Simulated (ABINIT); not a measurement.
# Quasiparticle gap of FeS2 (Marcasite) in ABINIT, part 3 of 3

How does a plane-wave GW calculation on FeS2 (Marcasite) run from the first input to the gap?

ABINIT 10.8.3; PBE and many-body steps on it, plane waves. Known limits of the many-body steps: not at the basis limit; no spin polarisation; d states lean on the start; coarse k mesh.

So far. Step 3 (Bands along the symmetry lines): The gap is 0.787 eV, −0.050 eV from the run before at this level. Step 4 (Empty states on the mesh, 4×2×4 mesh, 231 bands): On this mesh the gap is 0.829 eV.

The database entry behind the starting cell differs from later determinations by our own check (an axis about 0.6 % short against later determinations), so it need not match the best structure at ambient conditions.

## (5) Screening, 4×2×4 mesh, 211 bands, screening to 176.9 eV

The RPA dielectric matrix is built and inverted for each q.

This step: RPA screening on PBE, plane waves, norm-conserving pseudopotentials.

The input, run.abi:

```
acell 3*1.0 Angstrom
rprim 
  4.440000000000 0.000000000000 0.000000000000
  0.000000000000 5.390000000000 0.000000000000
  0.000000000000 0.000000000000 3.370000000000
ntypat 2
znucl 26 16
natom 6
typat 1 1 2 2 2 2
xred 
  0.000000000000 0.000000000000 0.000000000000
  0.500000000000 0.500000000000 0.500000000000
  0.203000000000 0.375000000000 0.000000000000
  0.297000000000 0.875000000000 0.500000000000
  0.797000000000 0.625000000000 0.000000000000
  0.703000000000 0.125000000000 0.500000000000
pp_dirpath "pseudos"
pseudos "Fe.upf, S.upf"
ecut 41
ngkpt 4 2 4
nshiftk 1
shiftk 0 0 0
kptopt 1
chksymbreak 0
istwfk *1
occopt 1
irdwfk 1
optdriver 3
nband 211
ecuteps 6.5
inclvkb 2
awtr 1
symchi 1
indata_prefix "in"
outdata_prefix "out"
tmpdata_prefix "tmp"
```

Launch:

```sh
OMP_NUM_THREADS=1 mpirun -n 8 abinit run.abi > log
```

Numbers of over 12 decimals in the logs are rounded to 6 here.

What it wrote:

```text
.Version 10.8.3 of ABINIT. v10.8.2 released Aug 2026.

 Symmetries : space group Pn n m (# 58); Bravais oP (primitive ortho.)
[... echo of the input left out ...]
== DATASET  1 ==================================================================
-   mpi_nproc: 8, omp_nthreads: 1 (-1 if OMP is not activated)

--- !DatasetInfo
iteration_state: {dtset: 1, }
dimensions: {natom: 6, nkpt: 18, mband: 211, nsppol: 1, nspinor: 1, nspden: 1, mpw: 6852, }
cutoff_energies: {ecut:  41.0, pawecutdg:  -1.0, }
electrons: {nelect:   5.60000000E+01, charge:   0.00000000E+00, occopt:   1.00000000E+00, tsmear:   1.00000000E-02, }

 SCREENING: Calculation of the susceptibility and dielectric matrices

 Based on a program developped by R.W. Godby, V. Olevano, G. Onida, and L. Reining.
 Incorporated in ABINIT by V. Olevano, G.-M. Rignanese, and M. Torrent.
.Using double precision arithmetic ; gwpc =  8

[... cell and pseudopotentials left out ...]
--------------------------------------------------------------------------------

 ==== K-mesh for the wavefunctions ====
 Number of points in the irreducible wedge :    18
[... list of points left out ...]
 Together with  8 symmetry operations and time-reversal symmetry
 yields    32 points in the full Brillouin Zone.

 ==== Q-mesh for the screening function ====
 Number of points in the irreducible wedge :    18
[... list of points left out ...]
 Together with  8 symmetry operations and time-reversal symmetry
 yields    32 points in the full Brillouin Zone.

 setmesh: FFT mesh size selected  =    40x   48x   30
          total number of points  =        57600

 vcoul_init : cutoff-mode = AUXILIARY_FUNCTION
 q-points for optical limit:   1
     1)      0.000010    0.000020    0.000030

- screening: taking advantage of time-reversal symmetry
- Maximum band index for partially occupied states nbvw = 28
- Remaining bands to be divided among processors   nbcw = 183
- Number of bands treated by each node ~22

 Number of electrons calculated from density =   56.0000; Expected =   56.0000
 average of density, n =  0.102894
 r_s =    1.3239
 omega_plasma =   30.9422 [eV]

 calculating chi0 at frequencies [eV] :
  1    0.000000E+00    0.000000E+00
  2    0.000000E+00    3.094215E+01

--------------------------------------------------------------------------------
  q-point number  1        q = ( 0.000000, 0.000000, 0.000000) [r.l.u.]
--------------------------------------------------------------------------------
[... chi0 elements left out ...]
 For q-point:  0.000010 0.000020 0.000030
  dielectric constant =  19.3567
  dielectric constant without local fields =  20.1145

  Average fulfillment of the sum rule on Im[epsilon] for q-point    1 :     62.52  [%]
[... wings left out ...]
  q-point number  2        q = ( 0.250000, 0.000000, 0.000000) [r.l.u.]
--------------------------------------------------------------------------------
[... chi0 elements left out ...]
  Average fulfillment of the sum rule on Im[epsilon] for q-point    2 :     69.10  [%]

 [... 16 further q-points ...]
```

Wall time 7.1 min (8 MPI ranks of Intel Xeon Platinum 8488C (Sapphire Rapids), shared host); peak memory 8 GiB.

This step gave:

- ε∞ with local fields, on this mesh, along the program's q direction: 19.36
- the same without local fields: 20.11
- plasma frequency: 30.94 eV
- plane waves in the screening matrix: 437

Local fields lower ε∞ by 4 %. On a Γ-centred mesh this coarse the value itself is usually too large, while a short band sum pulls it down.

## (6) Self-energy, 4×2×4 mesh, 211 bands, screening to 176.9 eV

The self-energy is evaluated for the states that the input lists, and the levels follow from it, in one-shot runs by the linearised quasiparticle equation.

This step: G0W0 on PBE, plane waves, norm-conserving pseudopotentials.

run.abi: that of step 5 with these lines changed.

```diff
@@ -27,8 +27,19 @@
 irdwfk 1
-optdriver 3
+optdriver 4
 nband 211
+gwcalctyp 0
+ecutsigx 41
+symsigma 1
+nkptgw 3
+kptgw 
+  0.2500000000 0.0000000000 0.2500000000
+  0.0000000000 0.5000000000 0.5000000000
+  0.0000000000 0.0000000000 0.0000000000
+bdgw 
+  27 30
+  27 30
+  27 30
 ecuteps 6.5
-inclvkb 2
-awtr 1
-symchi 1
+irdscr 1
+ppmodel 1
 indata_prefix "in"
```

What it wrote:

```text
.Version 10.8.3 of ABINIT. v10.8.2 released Aug 2026.

 Symmetries : space group Pn n m (# 58); Bravais oP (primitive ortho.)
[... echo of the input left out ...]
== DATASET  1 ==================================================================
-   mpi_nproc: 8, omp_nthreads: 1 (-1 if OMP is not activated)

--- !DatasetInfo
iteration_state: {dtset: 1, }
dimensions: {natom: 6, nkpt: 18, mband: 211, nsppol: 1, nspinor: 1, nspden: 1, mpw: 6852, }
cutoff_energies: {ecut:  41.0, pawecutdg:  -1.0, }
electrons: {nelect:   5.60000000E+01, charge:   0.00000000E+00, occopt:   1.00000000E+00, tsmear:   1.00000000E-02, }

 SIGMA: Calculation of the GW corrections

 Based on a program developped by R.W. Godby, V. Olevano, G. Onida, and L. Reining.
 Incorporated in ABINIT by V. Olevano, G.-M. Rignanese, and M. Torrent.
.Using double precision arithmetic ; gwpc =  8

[... cell and pseudopotentials left out ...]
--------------------------------------------------------------------------------

 ==== K-mesh for the wavefunctions ====
 Number of points in the irreducible wedge :    18
[... list of points left out ...]
 Together with  8 symmetry operations and time-reversal symmetry
 yields    32 points in the full Brillouin Zone.

 ==== Q-mesh for screening function ====
 Number of points in the irreducible wedge :    18
[... list of points left out ...]
 Together with  8 symmetry operations and time-reversal symmetry
 yields    32 points in the full Brillouin Zone.

 vcoul_init : cutoff-mode = AUXILIARY_FUNCTION
 q-points for optical limit:   1
     1)      0.000010    0.000020    0.000030
 setmesh: FFT mesh size selected  =    50x   60x   40
          total number of points  =       120000

 Number of electrons calculated from density =   56.0000; Expected =   56.0000
 average of density, n =  0.102894
 r_s =    1.3239
 omega_plasma =   30.9422 [eV]

 === KS Band Gaps ===
  >>>> For spin  1
   Minimum direct gap =   1.1713 [eV], located at k-point      :   0.0000  0.5000  0.5000
   Fundamental gap    =   0.8286 [eV], Top of valence bands at :   0.2500  0.0000  0.2500
                                       Bottom of conduction at :   0.0000  0.5000  0.5000
 SIGMA fundamental parameters:
 PLASMON POLE MODEL  1
 number of plane-waves for SigmaX                 6807
 number of plane-waves for SigmaC and W            437
 number of plane-waves for wavefunctions          6807
 number of bands                                   211
 number of independent spin polarizations            1
 number of spinorial components                      1
 number of k-points in IBZ                          18
 number of q-points in IBZ                          18
 number of symmetry operations                       8
 number of k-points in BZ                           32
 number of q-points in BZ                           32
 number of frequencies for dSigma/dE                 9
 frequency step for dSigma/dE [eV]                0.25
 number of omega for Sigma on real axis              0
 max omega for Sigma on real axis  [eV]           0.00
 zcut for avoiding poles [eV]                     0.10

 EPSILON^-1 parameters (SCR file):
 dimension of the eps^-1 matrix on file            437
 dimension of the eps^-1 matrix used               437
 number of plane-waves for wavefunctions          6807
 number of bands                                   211
 number of q-points in IBZ                          18
 number of frequencies                               2
 number of real frequencies                          1
 number of imag frequencies                          1

 matrix elements of self-energy operator (all in [eV])

 Perturbative Calculation

--- !SelfEnergy_ee
iteration_state: {dtset: 1, }
kpoint     : [   0.250,    0.000,    0.250, ]
spin       : 1
KS_gap     :    1.298
QP_gap     :    1.471
Delta_QP_KS:    0.172
data: !SigmaeeData |
     Band     E0 <VxcDFT>   SigX SigC(E0)      Z dSigC/dE  Sig(E)    E-E0       E
       27   9.233 -24.875 -29.276   5.495   0.724  -0.380 -24.082   0.793  10.026
       28   9.435 -25.348 -29.749   5.546   0.725  -0.380 -24.518   0.831  10.266
       29  10.734 -23.794 -17.869  -4.566   0.738  -0.356 -22.791   1.003  11.736
       30  11.092 -23.729 -18.619  -3.811   0.737  -0.356 -22.772   0.958  12.050

--- !SelfEnergy_ee
iteration_state: {dtset: 1, }
kpoint     : [   0.000,    0.500,    0.500, ]
spin       : 1
KS_gap     :    1.171
QP_gap     :    1.428
Delta_QP_KS:    0.257
data: !SigmaeeData |
     Band     E0 <VxcDFT>   SigX SigC(E0)      Z dSigC/dE  Sig(E)    E-E0       E
       27   9.093 -27.107 -32.630   6.921   0.710  -0.409 -26.115   0.991  10.084
       28   9.093 -27.107 -32.630   6.921   0.710  -0.409 -26.115   0.991  10.084
       29  10.264 -26.782 -21.223  -3.837   0.725  -0.380 -25.534   1.248  11.512
       30  10.264 -26.782 -21.223  -3.837   0.725  -0.380 -25.534   1.248  11.512

--- !SelfEnergy_ee
iteration_state: {dtset: 1, }
kpoint     : [   0.000,    0.000,    0.000, ]
spin       : 1
KS_gap     :    1.658
QP_gap     :    0.748
Delta_QP_KS:   -0.910
data: !SigmaeeData |
     Band     E0 <VxcDFT>   SigX SigC(E0)      Z dSigC/dE  Sig(E)    E-E0       E
       27   8.678 -26.408 -30.502   5.478   0.714  -0.401 -25.420   0.988   9.666
       28   8.927 -25.539 -27.685   3.427   0.725  -0.380 -24.611   0.928   9.855
       29  10.585 -13.297  -9.661  -3.615   0.786  -0.273 -13.280   0.017  10.602
       30  10.849 -26.694 -22.250  -2.794   0.725  -0.379 -25.497   1.197  12.046

== END DATASET(S) ==============================================================
================================================================================

 -outvars: echo values of variables after computation  --------
           etotal      0.0000000000E+00
            nband         211
             nkpt          18
          spgroup          58
 [... the other variables as echoed above ...]

 Calculation completed.
```

Elapsed: 62 s, on 8 MPI ranks; peak memory 6.2 GiB.

Numbers from this step:

* G0W0 gap on the points computed: 0.3360 eV
* starting gap on the mesh: 0.8286 eV
* k of the valence top: 0.25, 0, 0.25
* k of the conduction bottom: 0, 0, 0
* Z at the valence top: 0.725
* Z at the conduction bottom: 0.786
* least direct G0W0 gap on the computed points: 0.7470 eV

The gap on the mesh goes from 0.83 eV to 0.34 eV, a correction of −0.49 eV.

Limits: finite bands, cutoff and mesh; no spin polarisation; d states lean on the start; coarse k mesh. v1 is the top filled band, c1 the lowest empty one. The levels before and after the correction (eV, zero at the valence-band top of each column):

|  | conduction bottom | valence top |
| --- | --- | --- |
| Kohn-Sham | 0.83 | 0.00 |
| G0W0 | 0.34 | 0.00 |

|  | level | energy (eV) |
| --- | --- | --- |
| Kohn-Sham | (0.25 0 0.25) v2 | -0.202 |
| Kohn-Sham | (0.25 0 0.25) v1 | 0.000 |
| Kohn-Sham | (0.25 0 0.25) c1 | 1.298 |
| Kohn-Sham | (0.25 0 0.25) c2 | 1.657 |
| Kohn-Sham | Γ v2 | -0.758 |
| Kohn-Sham | Γ v1 | -0.508 |
| Kohn-Sham | Γ c1 | 1.150 |
| Kohn-Sham | Γ c2 | 1.414 |
| G0W0 | (0.25 0 0.25) v2 | -0.240 |
| G0W0 | (0.25 0 0.25) v1 | 0.000 |
| G0W0 | (0.25 0 0.25) c1 | 1.470 |
| G0W0 | (0.25 0 0.25) c2 | 1.784 |
| G0W0 | Γ v2 | -0.600 |
| G0W0 | Γ v1 | -0.411 |
| G0W0 | Γ c1 | 0.336 |
| G0W0 | Γ c2 | 1.780 |

## (7) Where the time went

Times are wall times on 8 MPI ranks of Intel Xeon Platinum 8488C (Sapphire Rapids), shared host, good to a factor of about two.

| step | time | share | memory (GiB) |
| --- | --- | --- | --- |
| ground state | 92 s | 10 % | 0.9 |
| bands along the symmetry lines | 86 s | 10 % | 0.98 |
| empty states on the mesh | 3.9 min | 26 % | 1.2 |
| screening | 7.1 min | 47 % | 8.0 |
| self-energy | 62 s | 7 % | 6.2 |

## (8) Outcome

- PBE gap: 0.79 eV, indirect
- G0W0 gap on the mesh: 0.34 eV
- G0W0 gap over the zone (rigid shift): 0.29 eV
- GW settings: 4×2×4 mesh, 211 bands, screening to 176.9 eV, Godby-Needs plasmon pole
- known limits: not at the basis limit; no spin polarisation; d states lean on the start; coarse k mesh

**Reading.** G0W0 moves the gap on the mesh from 0.83 eV to 0.34 eV (−0.49 eV), with Z of 0.72 and 0.79 at the edges. The mesh misses the band edges by 0.04 eV in all; a rigid shift gives 0.29 eV for the zone. Local fields lower the RPA ε∞ on this mesh from 20.11 to 19.36; a Γ-centred mesh this coarse tends to raise both, most where the direct gap is narrow, while a short band sum lowers them. Only 3 of the mesh's irreducible points were corrected, so a valley elsewhere could overtake. The dearest step here is «screening». Bands and cutoff are finite, so the gap is not at the basis limit. The miss can reach some tenths of an eV and take either sign; the mesh is an error of its own. In the G0W0 run levels were corrected at 3 k points alone, so a gap called «on the mesh» is the least over those, and an edge elsewhere would be missed. The 4×2×4 mesh is coarse for this cell, which bears on the long-range parts of exchange and screening. The runs have no spin polarisation. For a closed low-spin shell that is the natural state; where a d or f shell is open it is a constraint, and the gap is then not the crystal's own. With d states at the gap, one-shot GW leans hard on its start.

[Paths, hosts, dates, memory and timing lines, banners, echoed tables and standing remarks are left out of the program output.]

[Logs are printed without paths, hosts, clocks, repeated set-up lines and the standing remarks that a program may print on its own settings, such as how far it seeks lower states.]

[Runs of the session that timed out or met a known fault of the program may be left out.]

[Hosts, paths, dates, database ids (printed as entryN), source tags and the programs' standing remarks are cut or masked in the printed files.]

[G0W0 gaps are taken among the corrected bands and points alone; a level outside them can change the order at an edge.]

[Where the unnamed code stands beside ABINIT at settings called matched, ABINIT's density can come from a denser mesh and the files from another edition; pairs whose starting gaps differed by over 0.03 eV were left out, so agreement reads better than it is.]
